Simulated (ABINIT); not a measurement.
**GaP (F-43m): G0W0 in ABINIT against the k mesh**

Aim: move the k mesh of a G0W0 run on GaP (F-43m) over a wide range.

Calculated with ABINIT 10.8.3; PBE and many-body steps on it, plane waves.

Most raw output is cut from this account.

**1. The structure**

Symmetry: F-43m, No. 216, cubic system. Conventional cell: a = 5.450 Å, b = 5.450 Å, c = 5.450 Å, α = 90.00°, β = 90.00°, γ = 90.00°. Nearest to Ga lie 4 P at 2.36 Å. Nearest to P lie 4 Ga at 2.36 Å. Farther neighbours are not listed.

The cell and positions come from the Crystallography Open Database and are kept as given unless a step says otherwise.

**2. Empty states on the mesh, 4×4×4 mesh, 276 bands**

This step: ABINIT 10.8.3; DFT, PBE, plane waves, norm-conserving pseudopotentials.

The sums over transitions need many empty states on a uniform mesh; this step solves for them.

Contents of run.abi:

```
acell 3*1.0 Angstrom
rprim 
  0.000000000000 2.725250000000 2.725250000000
  2.725250000000 0.000000000000 2.725250000000
  2.725250000000 2.725250000000 0.000000000000
ntypat 2
znucl 31 15
natom 2
typat 1 2
xred 
  0.000000000000 0.000000000000 0.000000000000
  0.250000000000 0.250000000000 0.250000000000
pp_dirpath "pseudos"
pseudos "Ga.upf, P.upf"
ecut 36
ngkpt 4 4 4
nshiftk 1
shiftk 0 0 0
kptopt 1
chksymbreak 0
irdden 1
istwfk *1
nband 276
prtvol 0
optdriver 6
gwr_task "HDIAGO"
paral_kgb 0
occopt 1
indata_prefix "in"
outdata_prefix "out"
tmpdata_prefix "tmp"
```

The run is started by

```console
OMP_NUM_THREADS=1 mpirun -n 8 abinit run.abi > log
```

It took 15 s on 8 MPI ranks of Intel Xeon Platinum 8488C (Sapphire Rapids), shared host; peak memory 4 GiB; 2 min of CPU time.

This step gave:

```
gap                                                           : 1.653 eV
k of the valence top                                          : 0, 0, 0
k of the conduction bottom                                    : 0.5, 0.5, 0
least direct gap                                              : 1.817 eV
k points computed                                             : 8
lowest point of the top converged band, above the valence top : 185.4706 eV
```

On this mesh the gap is 1.653 eV.

The density comes from a self-consistent run that is not shown.

**3. Empty states on the mesh, 2×2×2 mesh, 82 bands**

Changes to run.abi since step 2:

```diff
@@ -15,3 +15,3 @@
 ecut 36
-ngkpt 4 4 4
+ngkpt 2 2 2
 nshiftk 1
@@ -22,3 +22,3 @@
 istwfk *1
-nband 276
+nband 82
 prtvol 0
```

Elapsed: 7.7 s, on 8 MPI ranks; peak memory 2 GiB.

Numbers from this step:

* gap: 1.653 eV
* k of the valence top: 0, 0, 0
* k of the conduction bottom: 0.5, 0.5, 0
* least direct gap: 1.817 eV
* k points computed: 3
* lowest point of the top converged band, above the valence top: 68.1325 eV

On this mesh the gap is 1.653 eV.

**4. Empty states on the mesh, 6×6×6 mesh, 82 bands**

Changes to run.abi since step 3:

```diff
@@ -15,3 +15,3 @@
 ecut 36
-ngkpt 2 2 2
+ngkpt 6 6 6
 nshiftk 1
```

It took 28 s on 8 MPI ranks; peak memory 3.9 GiB.

Numbers from this step:

```
gap                                                           : 1.653 eV
k of the valence top                                          : 0, 0, 0
k of the conduction bottom                                    : 0.5, 0.5, 0
least direct gap                                              : 1.817 eV
k points computed                                             : 16
lowest point of the top converged band, above the valence top : 68.1325 eV
```

On this mesh the gap is 1.653 eV.

**5. Empty states on the mesh, 8×8×8 mesh, 82 bands**

Changes to run.abi since step 4:

```diff
@@ -15,3 +15,3 @@
 ecut 36
-ngkpt 6 6 6
+ngkpt 8 8 8
 nshiftk 1
```

Elapsed: 53 s, on 8 MPI ranks; peak memory 3.9 GiB.

This step gave:

* gap: 1.641 eV
* k of the valence top: 0, 0, 0
* k of the conduction bottom: 0.375, 0.375, 0
* least direct gap: 1.817 eV
* k points computed: 29
* lowest point of the top converged band, above the valence top: 68.1325 eV

On this mesh the gap is 1.641 eV.

**6. Screening, 2×2×2 mesh, 74 bands, screening to 163.3 eV**

The RPA dielectric matrix is built and inverted for each q.

This step: RPA screening on PBE, plane waves, norm-conserving pseudopotentials.

Changes to run.abi since step 5:

```diff
@@ -15,3 +15,3 @@
 ecut 36
-ngkpt 8 8 8
+ngkpt 2 2 2
 nshiftk 1
@@ -20,10 +20,11 @@
 chksymbreak 0
-irdden 1
 istwfk *1
-nband 82
-prtvol 0
-optdriver 6
-gwr_task "HDIAGO"
-paral_kgb 0
 occopt 1
+irdwfk 1
+optdriver 3
+nband 74
+ecuteps 6
+inclvkb 2
+awtr 1
+symchi 1
 indata_prefix "in"
```

Wall time 2.6 s (8 MPI ranks); peak memory 0.1 GiB; 19 s of CPU time.

This step gave:

* ε∞ with local fields, on this mesh, along the program's q direction: 48.79
* the same without local fields: 55.72
* plasma frequency: 24.76 eV
* plane waves in the screening matrix: 181

Local fields lower ε∞ by 12 %. On a Γ-centred mesh this coarse the value itself is usually too large, while a short band sum pulls it down.

**7. 2×2×2**

This step: G0W0 on PBE, plane waves, norm-conserving pseudopotentials.

Changes to run.abi since step 6:

```diff
@@ -23,8 +23,17 @@
 irdwfk 1
-optdriver 3
+optdriver 4
 nband 74
+gwcalctyp 0
+ecutsigx 36
+symsigma 1
+nkptgw 2
+kptgw 
+  0.0000000000 0.0000000000 0.0000000000
+  0.5000000000 0.5000000000 0.0000000000
+bdgw 
+  7 13
+  8 11
 ecuteps 6
-inclvkb 2
-awtr 1
-symchi 1
+irdscr 1
+ppmodel 1
 indata_prefix "in"
```

Wall time 2.9 s (8 MPI ranks); peak memory 0.11 GiB; 21 s of CPU time.

This step gave:

| Item | Value |
| --- | --- |
| G0W0 gap on the points computed | 1.934 eV |
| starting gap on the mesh | 1.653 eV |
| k of the valence top | 0, 0, 0 |
| k of the conduction bottom | 0.5, 0.5, 0 |
| Z at the valence top | 0.798 |
| Z at the conduction bottom | 0.824 |
| least direct G0W0 gap on the computed points | 2.357 eV |

**8. Screening, 4×4×4 mesh, 74 bands, screening to 163.3 eV**

This step: RPA screening on PBE, plane waves, norm-conserving pseudopotentials.

Changes to run.abi since step 7:

```diff
@@ -15,3 +15,3 @@
 ecut 36
-ngkpt 2 2 2
+ngkpt 4 4 4
 nshiftk 1
@@ -23,17 +23,8 @@
 irdwfk 1
-optdriver 4
+optdriver 3
 nband 74
-gwcalctyp 0
-ecutsigx 36
-symsigma 1
-nkptgw 2
-kptgw 
-  0.0000000000 0.0000000000 0.0000000000
-  0.5000000000 0.5000000000 0.0000000000
-bdgw 
-  7 13
-  8 11
 ecuteps 6
-irdscr 1
-ppmodel 1
+inclvkb 2
+awtr 1
+symchi 1
 indata_prefix "in"
```

Elapsed: 7.7 s, on 8 MPI ranks; peak memory 1 GiB; 60 s of CPU time.

Numbers from this step:

| Quantity | Value |
| --- | --- |
| ε∞ with local fields, on this mesh, along the program's q direction | 18.05 |
| the same without local fields | 19.61 |
| plasma frequency | 24.76 eV |
| plane waves in the screening matrix | 181 |

**9. 4×4×4**

The self-energy is evaluated for the states that the input lists, and the levels follow from it, in one-shot runs by the linearised quasiparticle equation.

This step: G0W0 on PBE, plane waves, norm-conserving pseudopotentials.

Changes to run.abi since step 8:

```diff
@@ -23,8 +23,17 @@
 irdwfk 1
-optdriver 3
+optdriver 4
 nband 74
+gwcalctyp 0
+ecutsigx 36
+symsigma 1
+nkptgw 2
+kptgw 
+  0.0000000000 0.0000000000 0.0000000000
+  0.5000000000 0.5000000000 0.0000000000
+bdgw 
+  7 13
+  8 11
 ecuteps 6
-inclvkb 2
-awtr 1
-symchi 1
+irdscr 1
+ppmodel 1
 indata_prefix "in"
```

Wall time 4 s (8 MPI ranks); peak memory 1.1 GiB; 31 s of CPU time.

Numbers from this step:

```yaml
g0w0_gap_on_the_points_computed: 2.082 eV
starting_gap_on_the_mesh: 1.653 eV
k_of_the_valence_top: 0, 0, 0
k_of_the_conduction_bottom: 0.5, 0.5, 0
z_at_the_valence_top: 0.781
z_at_the_conduction_bottom: 0.807
least_direct_g0w0_gap_on_the_computed_points: 2.338 eV
```

The gap on the mesh goes from 1.65 eV to 2.08 eV, a correction of +0.43 eV.

**10. Screening, 6×6×6 mesh, 74 bands, screening to 163.3 eV**

This step: RPA screening on PBE, plane waves, norm-conserving pseudopotentials.

Changes to run.abi since step 9:

```diff
@@ -15,3 +15,3 @@
 ecut 36
-ngkpt 4 4 4
+ngkpt 6 6 6
 nshiftk 1
@@ -23,17 +23,8 @@
 irdwfk 1
-optdriver 4
+optdriver 3
 nband 74
-gwcalctyp 0
-ecutsigx 36
-symsigma 1
-nkptgw 2
-kptgw 
-  0.0000000000 0.0000000000 0.0000000000
-  0.5000000000 0.5000000000 0.0000000000
-bdgw 
-  7 13
-  8 11
 ecuteps 6
-irdscr 1
-ppmodel 1
+inclvkb 2
+awtr 1
+symchi 1
 indata_prefix "in"
```

Wall time 43 s (8 MPI ranks); peak memory 1.5 GiB; 5.7 min of CPU time.

Numbers from this step:

| Item | Value |
| --- | --- |
| ε∞ with local fields, on this mesh, along the program's q direction | 12.22 |
| the same without local fields | 13.42 |
| plasma frequency | 24.76 eV |
| plane waves in the screening matrix | 181 |

**11. 6×6×6**

This step: G0W0 on PBE, plane waves, norm-conserving pseudopotentials.

Changes to run.abi since step 10:

```diff
@@ -23,8 +23,17 @@
 irdwfk 1
-optdriver 3
+optdriver 4
 nband 74
+gwcalctyp 0
+ecutsigx 36
+symsigma 1
+nkptgw 2
+kptgw 
+  0.0000000000 0.0000000000 0.0000000000
+  0.5000000000 0.5000000000 0.0000000000
+bdgw 
+  7 13
+  8 11
 ecuteps 6
-inclvkb 2
-awtr 1
-symchi 1
+irdscr 1
+ppmodel 1
 indata_prefix "in"
```

Elapsed: 6.4 s, on 8 MPI ranks; peak memory 1.4 GiB; 49 s of CPU time.

Numbers from this step:

```
G0W0 gap on the points computed              : 2.113 eV
starting gap on the mesh                     : 1.653 eV
k of the valence top                         : 0, 0, 0
k of the conduction bottom                   : 0.5, 0.5, 0
least direct G0W0 gap on the computed points : 2.341 eV
```

Against the run before, the gap moves by +0.031 eV.

**12. Screening, 8×8×8 mesh, 74 bands, screening to 163.3 eV**

This step: RPA screening on PBE, plane waves, norm-conserving pseudopotentials.

Changes to run.abi since step 11:

```diff
@@ -15,3 +15,3 @@
 ecut 36
-ngkpt 6 6 6
+ngkpt 8 8 8
 nshiftk 1
@@ -23,17 +23,8 @@
 irdwfk 1
-optdriver 4
+optdriver 3
 nband 74
-gwcalctyp 0
-ecutsigx 36
-symsigma 1
-nkptgw 2
-kptgw 
-  0.0000000000 0.0000000000 0.0000000000
-  0.5000000000 0.5000000000 0.0000000000
-bdgw 
-  7 13
-  8 11
 ecuteps 6
-irdscr 1
-ppmodel 1
+inclvkb 2
+awtr 1
+symchi 1
 indata_prefix "in"
```

Elapsed: 3.2 min, on 8 MPI ranks; peak memory 2.4 GiB.

This step gave:

- ε∞ with local fields, on this mesh, along the program's q direction: 10.59
- the same without local fields: 11.73
- plasma frequency: 24.76 eV
- plane waves in the screening matrix: 181

**13. 8×8×8**

This step: G0W0 on PBE, plane waves, norm-conserving pseudopotentials.

Changes to run.abi since step 12:

```diff
@@ -23,8 +23,17 @@
 irdwfk 1
-optdriver 3
+optdriver 4
 nband 74
+gwcalctyp 0
+ecutsigx 36
+symsigma 1
+nkptgw 2
+kptgw 
+  0.0000000000 0.0000000000 0.0000000000
+  0.3750000000 0.3750000000 0.0000000000
+bdgw 
+  7 13
+  8 11
 ecuteps 6
-inclvkb 2
-awtr 1
-symchi 1
+irdscr 1
+ppmodel 1
 indata_prefix "in"
```

Elapsed: 13 s, on 8 MPI ranks; peak memory 2.5 GiB; 1.7 min of CPU time.

Numbers from this step:

| Property | Result |
| --- | --- |
| G0W0 gap on the points computed | 2.131 eV |
| starting gap on the mesh | 1.641 eV |
| k of the valence top | 0, 0, 0 |
| k of the conduction bottom | 0.375, 0.375, 0 |
| least direct G0W0 gap on the computed points | 2.339 eV |

Against the run before, the gap moves by +0.018 eV.

**14. Side by side**

Times are wall times on 8 MPI ranks of Intel Xeon Platinum 8488C (Sapphire Rapids), shared host, good to a factor of about two. A run's time includes the screening step that it read.

| run | mesh | bands | screening cutoff (eV) | DFT gap (eV) | gap on the mesh (eV) | direct (eV) | ε∞ used | time |
| --- | --- | --- | --- | --- | --- | --- | --- | --- |
| 2×2×2 | 2×2×2 | 74 | 163.3 | 1.653 | 1.934 | 2.357 | 48.79 | 5.4 s |
| 4×4×4 | 4×4×4 | 74 | 163.3 | 1.653 | 2.082 | 2.338 | 18.05 | 12 s |
| 6×6×6 | 6×6×6 | 74 | 163.3 | 1.653 | 2.113 | 2.341 | 12.22 | 50 s |
| 8×8×8 | 8×8×8 | 74 | 163.3 | 1.641 | 2.131 | 2.339 | 10.59 | 3.4 min |

**15. Results**

```yaml
2x2x2: 1.934 eV
4x4x4: 2.082 eV
6x6x6: 2.113 eV
8x8x8: 2.131 eV
known_limits: not at the basis limit; exchange with frozen shells missing; no spin-orbit coupling; coarse k mesh
```

The setting moved: k mesh. From 2×2×2 to 8×8×8 the gap moves by +0.20 eV, for 38 times the time. The last step still moves it by +0.018 eV. Bands and screening cutoff are coupled, so a series along one setting does not show full convergence. Bands and cutoff are finite, so the gap is not at the basis limit. The miss can reach some tenths of an eV and take either sign; the mesh is an error of its own. In the G0W0 runs levels were corrected at 2 k points alone, so a gap called «on the mesh» is the least over those, and an edge elsewhere would be missed. The 2×2×2 mesh is coarse for this cell, which bears on the long-range parts of exchange and screening. The norm-conserving file of at least one element keeps a d shell over frozen s and p shells of the same row. Exchange with those shells is missing from the self-energy, an error of 0.3 to 0.9 eV in cases checked, whose sign depends on which edge lies on those atoms. The many-body steps are scalar-relativistic: spin-orbit coupling is not in them.

[Paths, hosts, dates, memory and timing lines, banners, echoed tables and standing remarks are left out of the program output.]

[Logs are printed without paths, hosts, clocks, repeated set-up lines and the standing remarks that a program may print on its own settings, such as how far it seeks lower states.]

[Runs of the session that timed out or met a known fault of the program may be left out.]

[Hosts, paths, dates, database ids (printed as entryN), source tags and the programs' standing remarks are cut or masked in the printed files.]

[G0W0 gaps are taken among the corrected bands and points alone; a level outside them can change the order at an edge.]

[Where the unnamed code stands beside ABINIT at settings called matched, ABINIT's density can come from a denser mesh and the files from another edition; pairs whose starting gaps differed by over 0.03 eV were left out, so agreement reads better than it is.]
